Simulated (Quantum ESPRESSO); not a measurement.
# Energy-loss spectra of LiBr at finite momentum

What would EELS show for LiBr at finite q?

Program: Quantum ESPRESSO 7.5. Level of theory: DFT, PBE, plane waves with norm-conserving potentials (PseudoDojo), scalar-relativistic, Liouville-Lanczos linear response at finite momentum transfer. Results are calculated unless marked as measured.

This is a report of a sequence of runs, with most program output left out.

## 1. The starting structure

The structure is cubic, space group Fm-3m (No. 225). Conventional cell: a = 5.501 Å, b = 5.501 Å, c = 5.501 Å, α = 90.00°, β = 90.00°, γ = 90.00°. Nearest to Br lie 6 Li at 2.75 Å. Li has 6 Br at 2.75 Å nearest. Farther neighbours and most contacts between anions are not listed.

## 2. Ground state

The self-consistent density comes first; it also tells whether there is a gap, which decides the occupations and the need for a Drude term.

This step: DFT, PBE, plane waves with norm-conserving potentials (PseudoDojo), scalar-relativistic, ground state (Quantum ESPRESSO 7.5).

The input, scf.in:

```
&control
  calculation = 'scf'
  prefix = 'x'
  outdir = './tmp'
  pseudo_dir = './'
  verbosity = 'high'
/
&system
  ibrav = 0
  nat = 2
  ntyp = 2
  ecutwfc = 90
  occupations = 'smearing'
  smearing = 'fd'
  degauss = 0.003675
  nbnd = 9
/
&electrons
  conv_thr = 1e-09
  electron_maxstep = 100
/
ATOMIC_SPECIES
  Br 1.0 Br.upf
  Li 1.0 Li.upf
CELL_PARAMETERS angstrom
  0.000000000000 2.750650000000 2.750650000000
  2.750650000000 0.000000000000 2.750650000000
  2.750650000000 2.750650000000 0.000000000000
ATOMIC_POSITIONS crystal
  Br 0.500000000000 0.500000000000 0.500000000000
  Li 0.000000000000 0.000000000000 0.000000000000
K_POINTS automatic
  7 7 7 0 0 0
```

Command:

```
mpirun -n 4 pw.x -nk 4 -in scf.in
```

Wall time 3.1 s (4 MPI ranks of Arm Neoverse V2, shared host); peak memory 0.07 GiB; 12 s of CPU time.

Numbers from this step:

| Property | Result |
| --- | --- |
| total energy | -46.10 Ry |
| gap on the k-mesh | 4.938 eV |
| direct gap on the mesh | 4.938 eV |

There is a gap, 4.94 eV on this mesh (points off the mesh can give less).

## 3. Ground state with the final occupations

With the gap or the metal settled, the ground state is repeated with the fitting occupations, and the later steps take its density.

Changes to scf.in since step 2:

```diff
@@ -12,6 +12,3 @@
   ecutwfc = 90
-  occupations = 'smearing'
-  smearing = 'fd'
-  degauss = 0.003675
-  nbnd = 9
+  occupations = 'fixed'
 /
```

Command:

```
mpirun -n 4 pw.x -nk 4 -in scf.in
```

The job ended after 2.5 s (4 MPI ranks; peak memory 0.07 GiB).

## 4. Loss function, TDDFT

At finite momentum transfer the loss function −Im 1/ε shows plasmons and single-particle transitions.

This step: DFT, PBE, plane waves with norm-conserving potentials (PseudoDojo), scalar-relativistic, Liouville-Lanczos linear response at finite momentum transfer (Quantum ESPRESSO 7.5).

The input, eels.in:

```
&lr_input
  prefix = 'x'
  outdir = './tmp'
  restart = .false.
/
&lr_control
  calculator = 'lanczos'
  itermax = 300
  q1 = 0.18573
  q2 = 0.0
  q3 = 0.0
  approximation = 'TDDFT'
  pseudo_hermitian = .true.
/
```

The input, spectrum.in:

```
&lr_input
  prefix = 'x'
  outdir = './tmp'
  eels = .true.
  itermax0 = 300
  itermax = 20000
  extrapolation = 'osc'
  epsil = 0.02205
  units = 1
  start = 0.0
  end = 40
  increment = 0.08
/
```

Command:

```
mpirun -n 4 turbo_eels.x -nk 4 -in eels.in
turbo_spectrum.x -in spectrum.in
```

It took 97 s on 4 MPI ranks; peak memory 0.14 GiB.

This step gave:

```
f-sum rule violated by                                    : 25.82 %
centre of weight of the strongest loss peak in the window : 17.56 eV
```

|q| = 0.30 Å⁻¹. The momentum lies along (1.00, 0.00, 0.00); sum at mesh points, not converged in k. Loss function −Im 1/ε(q,E), q = 0.30 Å⁻¹ against energy loss; read off at these points:

energy loss (eV), loss function −Im 1/ε(q,E), q = 0.30 Å⁻¹ and a bar from the least value:
```
      0.0       0.00 
      2.0       0.00 
      4.0       0.01 
      6.0       0.02 
      8.0       0.11 ##
     10.0       0.31 ######
     12.0       0.52 ##########
     14.0       0.89 #################
     16.0       1.41 ###########################
     17.2       1.56 ##############################
     18.0       1.51 #############################
     20.0       1.12 #####################
     22.0       0.83 ################
     24.0       0.68 #############
     26.0       0.57 ###########
     28.0       0.45 #########
     30.0       0.33 ######
     32.0       0.26 #####
     34.0       0.20 ####
     36.0       0.15 ###
     38.0       0.11 ##
     40.0       0.07 #
```

The loss function −Im 1/ε(q,E), q = 0.30 Å⁻¹ has its highest peak at 17.2 eV.

## 5. Loss function, RPA

The inverse dielectric function at finite momentum is what electrons and inelastic X-rays measure.

Changes to eels.in since step 4:

```diff
@@ -11,3 +11,3 @@
   q3 = 0.0
-  approximation = 'TDDFT'
+  approximation = 'RPA_with_CLFE'
   pseudo_hermitian = .true.
```

spectrum.in is that of step 4.

Wall time 95 s (4 MPI ranks); peak memory 0.14 GiB.

Read-outs, printed or worked out from the files:

| Quantity | Value |
| --- | --- |
| f-sum rule violated by | 26.57 % |
| centre of weight of the strongest loss peak in the window | 17.54 eV |

|q| = 0.30 Å⁻¹. The momentum lies along (1.00, 0.00, 0.00); sum at mesh points, not converged in k. Loss function −Im 1/ε(q,E), q = 0.30 Å⁻¹ against energy loss; read off at these points:

```tsv
energy loss (eV)	loss function −Im 1/ε(q,E), q = 0.30 Å⁻¹
0.0	0
2.0	0.00314
4.0	0.00737
6.0	0.0159
8.0	0.104
10.0	0.299
12.0	0.515
14.0	0.855
16.0	1.28
17.2	1.40
18.0	1.35
20.0	1.03
22.0	0.766
24.0	0.630
26.0	0.553
28.0	0.473
30.0	0.383
32.0	0.308
34.0	0.250
36.0	0.194
38.0	0.135
40.0	0.0844
```

The centre of weight of the strongest loss peak hardly moves (17.56 to 17.54 eV), at about the same cost.

## 6. Outcome

| Item | Value |
| --- | --- |
| centre of weight of the strongest loss peak in the window (loss function, TDDFT, q = 0.30 per Å) | 17.6 eV |
| centre of weight of the strongest loss peak in the window (loss function, RPA, q = 0.30 per Å) | 17.5 eV |

The centre of weight of the loss peak changes by under 1 % in “loss function, RPA”. At q = 0.30 Å⁻¹ the loss function has distinct maxima near 17.2 eV. Heights and fine structure depend on the k-mesh and the broadening typed, and on the length of the Lanczos chain. The window ends at 40 eV, and stronger loss can lie above it. Excitons are missing, and the PBE gap shifts the onset of loss.

[Machine, clock, banner and «Message from routine» lines are left out of the logs.]

[Logs are printed without paths, hosts, clocks, repeated set-up lines and the standing remarks that a program may print on its own settings, such as how far it seeks lower states.]

[Hosts, paths, dates, database ids (printed as entryN), source tags and the programs' standing remarks are cut or masked in the printed files.]
